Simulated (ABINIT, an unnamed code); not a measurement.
# LiH (Fm-3m): one start, several treatments of the self-energy, part 2 of 2

Wanted: the gap of LiH (Fm-3m) under several approximations.

ABINIT 10.8.3.22 (patched build); PBE and many-body steps on it, plane waves. Known limits of the many-body steps: not at the basis limit.

So far. Step 5 (G0W0, Hybertsen-Louie plasmon pole): Against G0W0 in ABINIT (6×6×6 mesh, 46 bands, screening to 141.5 eV, Godby-Needs plasmon pole), the gap moves by −0.075 eV. Step 6 (G0W0, Engel-Farid plasmon pole): Against G0W0 in ABINIT (6×6×6 mesh, 46 bands, screening to 141.5 eV, Godby-Needs plasmon pole), the gap moves by +0.020 eV.

The database entry behind the starting cell differs from later determinations by our own check (the deuteride, about 0.2 % short), so it need not match the best structure at ambient conditions.

### 7. One-shot COHSEX

This step: one-shot COHSEX on PBE, plane waves, norm-conserving pseudopotentials.

Contents of run.abi:

```
acell 3*1.0 Angstrom
rprim 
  -0.000000000000 2.036750000000 2.036750000000
  2.036750000000 -0.000000000000 2.036750000000
  2.036750000000 2.036750000000 -0.000000000000
ntypat 2
znucl 3 1
natom 2
typat 1 2
xred 
  0.000000000000 0.000000000000 0.000000000000
  0.500000000000 0.500000000000 0.500000000000
pp_dirpath "pseudos"
pseudos "Li.upf, H.upf"
ecut 33
ngkpt 6 6 6
nshiftk 1
shiftk 0 0 0
kptopt 1
chksymbreak 0
istwfk *1
occopt 1
irdwfk 1
optdriver 4
nband 46
gwcalctyp 7
ecutsigx 33
symsigma 1
nkptgw 2
kptgw 
  0.5000000000 0.5000000000 0.0000000000
  0.0000000000 0.0000000000 0.0000000000
bdgw 
  1 5
  1 6
ecuteps 5.2
irdscr 1
indata_prefix "in"
outdata_prefix "out"
tmpdata_prefix "tmp"
```

Started as:

```console
$ abinit run.abi > log
```

Numbers of over 12 decimals in the logs are rounded to 6 here.

The log of the run:

```text
.Version 10.8.3.22 of ABINIT. v10.8.2 released Aug 2026.

 Symmetries : space group Fm -3 m (#225); Bravais cF (face-center cubic)
[... echo of the input left out ...]
== DATASET  1 ==================================================================
-   mpi_nproc: 1, omp_nthreads: -1 (-1 if OMP is not activated)

--- !DatasetInfo
iteration_state: {dtset: 1, }
dimensions: {natom: 2, nkpt: 16, mband: 46, nsppol: 1, nspinor: 1, nspden: 1, mpw: 1056, }
cutoff_energies: {ecut:  33.0, pawecutdg:  -1.0, }
[...]
Band     E0 <VxcDFT>   SigX SigC(E0)      Z dSigC/dE  Sig(E)    E-E0       E
[...]
5  17.057  -8.963  -2.437  -6.034   1.000   0.000  -8.472   0.492  17.548
        6  17.057  -8.963  -2.437  -6.034   1.000   0.000  -8.472   0.492  17.548

== END DATASET(S) ==============================================================
================================================================================

 -outvars: echo values of variables after computation  --------
           etotal      0.0000000000E+00
            nband          46
             nkpt          16
          spgroup         225
 [... the other variables as echoed above ...]

 Calculation completed.
```

Numbers from this step:

```yaml
quasiparticle_gap_on_the_points_computed: 5.909 eV
starting_gap_on_the_mesh: 3.022 eV
k_of_the_valence_top: 0.5, 0.5, 0
k_of_the_conduction_bottom: 0.5, 0.5, 0
least_direct_quasiparticle_gap_on_the_computed_points: 5.909 eV
```

Against G0W0 in ABINIT (6×6×6 mesh, 46 bands, screening to 141.5 eV, Godby-Needs plasmon pole), the gap moves by +1.060 eV.

### 8. One-shot Hartree-Fock

This step: one-shot Hartree-Fock on PBE, plane waves, norm-conserving pseudopotentials.

run.abi: that of step 7 with these lines changed.

```diff
@@ -24,4 +24,4 @@
 optdriver 4
-nband 46
-gwcalctyp 7
+nband 6
+gwcalctyp 5
 ecutsigx 33
@@ -35,4 +35,3 @@
   1 6
-ecuteps 5.2
-irdscr 1
+ixc_sigma 40
 indata_prefix "in"
```

Started as:

```console
$ abinit run.abi > log
```

The log of the run:

```text
.Version 10.8.3.22 of ABINIT. v10.8.2 released Aug 2026.

 Symmetries : space group Fm -3 m (#225); Bravais cF (face-center cubic)
[... echo of the input left out ...]
== DATASET  1 ==================================================================
-   mpi_nproc: 1, omp_nthreads: -1 (-1 if OMP is not activated)

--- !DatasetInfo
iteration_state: {dtset: 1, }
dimensions: {natom: 2, nkpt: 16, mband: 6, nsppol: 1, nspinor: 1, nspden: 1, mpw: 1056, }
cutoff_energies: {ecut:  33.0, pawecutdg:  -1.0, }
[...]
Band     E0 <VxcDFT>   SigX SigC(E0)      Z dSigC/dE  Sig(E)    E-E0       E
[...]
5  17.057  -8.963  -2.437   0.000   1.000   0.000  -2.437   6.526  23.583
        6  17.057  -8.963  -2.437   0.000   1.000   0.000  -2.437   6.526  23.583

== END DATASET(S) ==============================================================
================================================================================

 -outvars: echo values of variables after computation  --------
           etotal      0.0000000000E+00
            nband           6
             nkpt          16
          spgroup         225
 [... the other variables as echoed above ...]

 Calculation completed.
```

Numbers from this step:

| Quantity | Value |
| --- | --- |
| quasiparticle gap on the points computed | 10.31 eV |
| starting gap on the mesh | 3.022 eV |
| k of the valence top | 0.5, 0.5, 0 |
| k of the conduction bottom | 0.5, 0.5, 0 |
| least direct quasiparticle gap on the computed points | 10.31 eV |

Against G0W0 in ABINIT (6×6×6 mesh, 46 bands, screening to 141.5 eV, Godby-Needs plasmon pole), the gap moves by +5.462 eV.

### 9. Screening, 6×6×6 mesh, 46 bands, screening to 141.5 eV

This step: RPA screening on PBE, plane waves, norm-conserving pseudopotentials.

run.abi: that of step 8 with these lines changed.

```diff
@@ -23,15 +23,14 @@
 irdwfk 1
-optdriver 4
-nband 6
-gwcalctyp 5
-ecutsigx 33
-symsigma 1
-nkptgw 2
-kptgw 
-  0.5000000000 0.5000000000 0.0000000000
-  0.0000000000 0.0000000000 0.0000000000
-bdgw 
-  1 5
-  1 6
-ixc_sigma 40
+optdriver 3
+nband 46
+ecuteps 5.2
+inclvkb 2
+awtr 1
+symchi 1
+gwcalctyp 2
+nfreqre 16
+freqremax 40 eV
+nfreqim 8
+spmeth 1
+nomegasf 120
 indata_prefix "in"
```

Started as:

```console
$ abinit run.abi > log
```

The log of the run:

```text
.Version 10.8.3.22 of ABINIT. v10.8.2 released Aug 2026.

 Symmetries : space group Fm -3 m (#225); Bravais cF (face-center cubic)
[... echo of the input left out ...]
== DATASET  1 ==================================================================
-   mpi_nproc: 1, omp_nthreads: -1 (-1 if OMP is not activated)

--- !DatasetInfo
iteration_state: {dtset: 1, }
dimensions: {natom: 2, nkpt: 16, mband: 46, nsppol: 1, nspinor: 1, nspden: 1, mpw: 1056, }
cutoff_energies: {ecut:  33.0, pawecutdg:  -1.0, }
electrons: {nelect:   4.00000000E+00, charge:   0.00000000E+00, occopt:   1.00000000E+00, tsmear:   1.00000000E-02, }

 SCREENING: Calculation of the susceptibility and dielectric matrices

 Based on a program developped by R.W. Godby, V. Olevano, G. Onida, and L. Reining.
 Incorporated in ABINIT by V. Olevano, G.-M. Rignanese, and M. Torrent.
.Using double precision arithmetic ; gwpc =  8

[... cell and pseudopotentials left out ...]
--------------------------------------------------------------------------------

 ==== K-mesh for the wavefunctions ====
 Number of points in the irreducible wedge :    16
[... list of points left out ...]
 Together with 48 symmetry operations and time-reversal symmetry
 yields   216 points in the full Brillouin Zone.

 ==== Q-mesh for the screening function ====
 Number of points in the irreducible wedge :    16
[... list of points left out ...]
 Together with 48 symmetry operations and time-reversal symmetry
 yields   216 points in the full Brillouin Zone.

 setmesh: FFT mesh size selected  =    20x   20x   20
          total number of points  =         8000

 vcoul_init : cutoff-mode = AUXILIARY_FUNCTION
 q-points for optical limit:   1
     1)      0.000010    0.000020    0.000030

- screening: taking advantage of time-reversal symmetry
- Maximum band index for partially occupied states nbvw = 2
- Remaining bands to be divided among processors   nbcw = 44
- Number of bands treated by each node ~44

 Number of electrons calculated from density =    4.0000; Expected =    4.0000
 average of density, n =  0.035077
 r_s =    1.8951
 omega_plasma =   18.0662 [eV]

 calculating chi0 at frequencies [eV] :
  1    0.000000E+00    0.000000E+00
  2    2.666667E+00    0.000000E+00
  3    5.333333E+00    0.000000E+00
[...]
23    0.000000E+00    4.601135E+01
 24    0.000000E+00    6.478448E+01

--------------------------------------------------------------------------------
  q-point number  1        q = ( 0.000000, 0.000000, 0.000000) [r.l.u.]
--------------------------------------------------------------------------------
[... chi0 elements left out ...]
  [... further frequencies ...]

 No. of calculated frequencies >  15, stop printing
 For q-point:  0.000010 0.000020 0.000030
  dielectric constant =   4.2441
  dielectric constant without local fields =   4.6578

  Average fulfillment of the sum rule on Im[epsilon] for q-point    1 :     80.80  [%]
[... wings left out ...]
  q-point number  2        q = ( 0.166667, 0.000000, 0.000000) [r.l.u.]
--------------------------------------------------------------------------------
[... chi0 elements left out ...]
  [... further frequencies ...]

 No. of calculated frequencies >  15, stop printing
  Average fulfillment of the sum rule on Im[epsilon] for q-point    2 :     92.13  [%]

 [... 14 further q-points ...]
```

This step gave:

```
ε∞ with local fields, on this mesh, along the program's q direction : 4.244
the same without local fields                                       : 4.658
plasma frequency                                                    : 18.07 eV
plane waves in the screening matrix                                 : 59
```

### 10. G0W0, contour deformation

This step: G0W0 on PBE, plane waves, norm-conserving pseudopotentials.

run.abi: that of step 9 with these lines changed.

```diff
@@ -23,14 +23,16 @@
 irdwfk 1
-optdriver 3
+optdriver 4
 nband 46
+gwcalctyp 2
+ecutsigx 33
+symsigma 1
+nkptgw 2
+kptgw 
+  0.5000000000 0.5000000000 0.0000000000
+  0.0000000000 0.0000000000 0.0000000000
+bdgw 
+  1 5
+  1 6
 ecuteps 5.2
-inclvkb 2
-awtr 1
-symchi 1
-gwcalctyp 2
-nfreqre 16
-freqremax 40 eV
-nfreqim 8
-spmeth 1
-nomegasf 120
+irdscr 1
 indata_prefix "in"
```

Started as:

```console
$ abinit run.abi > log
```

The log of the run:

```text
.Version 10.8.3.22 of ABINIT. v10.8.2 released Aug 2026.

 Symmetries : space group Fm -3 m (#225); Bravais cF (face-center cubic)
[... echo of the input left out ...]
== DATASET  1 ==================================================================
-   mpi_nproc: 1, omp_nthreads: -1 (-1 if OMP is not activated)

--- !DatasetInfo
iteration_state: {dtset: 1, }
dimensions: {natom: 2, nkpt: 16, mband: 46, nsppol: 1, nspinor: 1, nspden: 1, mpw: 1056, }
cutoff_energies: {ecut:  33.0, pawecutdg:  -1.0, }
[...]
Band     E0 <VxcDFT>   SigX SigC(E0)      Z dSigC/dE  Sig(E)    E-E0       E
[...]
6  17.057  -8.963  -2.437  -5.320   0.731  -0.367  -8.081   0.882  17.939
        6   0.000   0.000   0.000  -0.407   0.000   0.000  -0.298  -0.298  -0.298

== END DATASET(S) ==============================================================
================================================================================

 -outvars: echo values of variables after computation  --------
           etotal      0.0000000000E+00
            nband          46
             nkpt          16
          spgroup         225
 [... the other variables as echoed above ...]

 Calculation completed.
```

Numbers from this step:

- G0W0 gap on the points computed: 4.799 eV
- starting gap on the mesh: 3.022 eV
- k of the valence top: 0.5, 0.5, 0
- k of the conduction bottom: 0.5, 0.5, 0
- least direct G0W0 gap on the computed points: 4.799 eV

Against G0W0 in ABINIT (6×6×6 mesh, 46 bands, screening to 141.5 eV, Godby-Needs plasmon pole), the gap moves by −0.050 eV.

### 11. Side by side

```tsv
run	mesh	bands	screening cutoff (eV)	DFT gap (eV)	gap on the mesh (eV)	direct (eV)	ε∞ used
G0W0, Godby-Needs plasmon pole	6×6×6	46	141.5	3.022	4.849	4.849	4.18
G0W0, Hybertsen-Louie plasmon pole	6×6×6	46	141.5	3.022	4.774	4.774	4.18
G0W0, Engel-Farid plasmon pole	6×6×6	46	141.5	3.022	4.869	4.869	4.18
one-shot COHSEX	6×6×6	46	141.5	3.022	5.909	5.909	4.18
one-shot Hartree-Fock	6×6×6	-	-	3.022	10.311	10.311	-
G0W0, contour deformation	6×6×6	46	141.5	3.022	4.799	4.799	4.24
```

### 12. Outcome

| Property | Result |
| --- | --- |
| G0W0, Godby-Needs plasmon pole | 4.849 eV |
| G0W0, Hybertsen-Louie plasmon pole | 4.774 eV |
| G0W0, Engel-Farid plasmon pole | 4.869 eV |
| one-shot COHSEX | 5.909 eV |
| one-shot Hartree-Fock | 10.311 eV |
| G0W0, contour deformation | 4.799 eV |
| known limits | not at the basis limit |

What this shows: G0W0, Hybertsen-Louie plasmon pole: −0.075 eV against G0W0, Godby-Needs plasmon pole. G0W0, Engel-Farid plasmon pole: +0.020 eV against G0W0, Godby-Needs plasmon pole. One-shot COHSEX: +1.060 eV against G0W0, Godby-Needs plasmon pole. One-shot Hartree-Fock: +5.462 eV against G0W0, Godby-Needs plasmon pole. G0W0, contour deformation: −0.050 eV against G0W0, Godby-Needs plasmon pole. Bare exchange alone opens the gap to 10.31 eV; against G0W0, correlation takes back 5.46 eV. Static COHSEX lies above G0W0: it lacks the factor Z and overstates the Coulomb hole of the filled states. Bands and cutoff are finite, so the gap is not at the basis limit. The miss can reach some tenths of an eV and take either sign; the mesh is an error of its own. In the G0W0 runs levels were corrected at 2 k points alone, so a gap called «on the mesh» is the least over those, and an edge elsewhere would be missed.

[Paths, hosts, dates, memory and timing lines, banners, echoed tables and standing remarks are left out of the program output.]

[Logs are printed without paths, hosts, clocks, repeated set-up lines and the standing remarks that a program may print on its own settings, such as how far it seeks lower states.]

[Runs of the session that timed out or met a known fault of the program may be left out.]

[Hosts, paths, dates, database ids (printed as entryN), source tags and the programs' standing remarks are cut or masked in the printed files.]

[G0W0 gaps are taken among the corrected bands and points alone; a level outside them can change the order at an edge.]

[Where the unnamed code stands beside ABINIT at settings called matched, ABINIT's density can come from a denser mesh and the files from another edition; pairs whose starting gaps differed by over 0.03 eV were left out, so agreement reads better than it is.]
